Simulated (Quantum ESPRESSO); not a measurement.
## BAs (F-43m): doping and the zone-centre mode

How do free electrons and holes shift the highest zone-centre mode of BAs (F-43m) at a fixed lattice?

Program: Quantum ESPRESSO 7.5. Level of theory: DFT LDA, scalar-relativistic, plane waves, GBRV ultrasoft pseudopotentials. Results are calculated unless marked as measured.

### Step 1. The relaxed structure

Symmetry: F-43m, No. 216, cubic system. The conventional cell has a = 4.747 Å, b = 4.747 Å, c = 4.747 Å, α = 90.00°, β = 90.00°, γ = 90.00°. B has 4 As at 2.06 Å nearest. Nearest to As lie 4 B at 2.06 Å. Farther neighbours are not listed.

As a file:

```cif
data_structure
_symmetry_space_group_name_H-M 'P 1'
_symmetry_Int_Tables_number 1
_cell_length_a 3.3565
_cell_length_b 3.3565
_cell_length_c 3.3565
_cell_angle_alpha 60.000
_cell_angle_beta 60.000
_cell_angle_gamma 60.000
_cell_volume 26.74
loop_
_atom_site_label
_atom_site_type_symbol
_atom_site_fract_x
_atom_site_fract_y
_atom_site_fract_z
_atom_site_occupancy
B1 B 0.00000 0.00000 0.00000 1
As2 As 0.25000 0.25000 0.25000 1
```

This is the cell after its relaxation at this level of theory, not the database cell from which that began.

### Step 2. Charged cells

Carriers are added with tot_charge, against a uniform background, at the lattice of the undoped crystal. Gaussian smearing of 0.008 Ry and the mesh 20×20×20 serve all runs. The response is static (adiabatic), with no LO-TO term.

Output:

```text
[banners, grids, parts of the stress and lines that vanish by symmetry left out]
Program PHONON v.7.5
     Reading xml data from directory:

[...]
Exchange-correlation= PZ
                           (   1   1   0   0   0   0   0)
[...]
kinetic-energy cut-off    =      50.0000  Ry
     charge density cut-off    =     400.0000  Ry
     convergence threshold     =      1.0E-18
[...]
Exchange-correlation= PZ
                           (   1   1   0   0   0   0   0)
[...]
q = (   0.0000000   0.0000000   0.0000000 )
     25 Sym.Ops. (with q -> -q+G )
     G cutoff =  407.6228  (  24309 G-vectors)     FFT grid: ( 45, 45, 45)
     G cutoff =  203.8114  (   8609 G-vectors)  smooth grid: ( 30, 30, 30)
     number of k points=   256  Gaussian smearing, width (Ry)=  0.0080
[...]
Mode symmetry, T_d (-43m)  point group:
[...]
Representation #   1 modes #   1   2   3
[...]
End of self-consistent calculation
     Convergence has been achieved
     Representation #   2 modes #   4   5   6
[...]
End of self-consistent calculation
     Convergence has been achieved
[...]
q = (    0.000000000   0.000000000   0.000000000 )
[...]
freq (    1) =      -0.211696 [THz] =      -7.061425 [cm-1]
     freq (    2) =      -0.211696 [THz] =      -7.061425 [cm-1]
     freq (    3) =      -0.211696 [THz] =      -7.061425 [cm-1]
     freq (    4) =      18.467043 [THz] =     615.994244 [cm-1]
     freq (    5) =      18.467043 [THz] =     615.994244 [cm-1]
     freq (    6) =      18.467043 [THz] =     615.994244 [cm-1]
[...]
Mode symmetry, T_d (-43m)  point group:
     freq (   1-   3) =         -7.1  [cm-1]   --> T_2  G_15 P_4   I+R
     freq (   4-   6) =        616.0  [cm-1]   --> T_2  G_15 P_4   I+R

   JOB DONE.
```

```csv
electrons added a cell,density (10²¹ cm⁻³; holes negative),ω (cm⁻¹),shift (cm⁻¹)
-0.06,-2.24,616.0,-86.3
-0.04,-1.50,632.1,-70.2
-0.02,-0.75,638.0,-64.3
-0.01,-0.37,664.3,-38.0
0,0.00,702.3,+0.0
0.01,0.37,699.1,-3.2
0.02,0.75,695.6,-6.7
0.04,1.50,689.3,-12.9
0.06,2.24,683.8,-18.5
```

### Step 3. Slopes

One electron in a cell of 26.74 Å³ is 37.4 × 10²¹ cm⁻³. Straight lines through the points give -8.3 cm⁻¹ for each 10²¹ electrons a cm³ and -33.7 cm⁻¹ for each 10²¹ holes a cm³.

### Step 4. Summary of results

```
shift for 10²¹ electrons a cm³ : -8.3 cm⁻¹
shift for 10²¹ holes a cm³     : -34 cm⁻¹
```

What this shows: At the highest densities run, electrons move the mode of BAs (F-43m) by -18.5 cm⁻¹ and holes by -86.3 cm⁻¹. The points scatter by up to 11.2 cm⁻¹ about smooth curves, so the mesh is too coarse for these densities and the slopes are no property of the crystal. Small Fermi pockets are hard to sample, so the values hang on mesh and smearing, most of all at low density. The static response lets carriers repopulate as the atoms move, which real carriers can't follow at optical frequencies; measured shifts can be smaller, and dopant atoms and the change of lattice constant are left out.

Measured cost of this study's runs, whether or not they are used above (LDA, BAs, 2 atoms, k-mesh 20×20×20, cutoff 50 Ry), all on 8 MPI ranks of Arm Neoverse V2, shared host:

| program | run | runs | wall time |
| --- | --- | --- | --- |
| Quantum ESPRESSO's pw.x | SCF | 9 | 7.2 to 7.3 s each |
| Quantum ESPRESSO's ph.x | phonons by linear response | 9 | 64 to 69 s each |

Each time is that of one step. Some steps read the files of earlier runs, which need not all be listed here.

[Host names and launcher messages were left out of these logs when they were recorded.]

[Logs are printed without paths, hosts, clocks, repeated set-up lines and the standing remarks that a program may print on its own settings, such as how far it seeks lower states.]

[Hosts, paths, dates, database ids (printed as entryN), source tags and the programs' standing remarks are cut or masked in the printed files.]
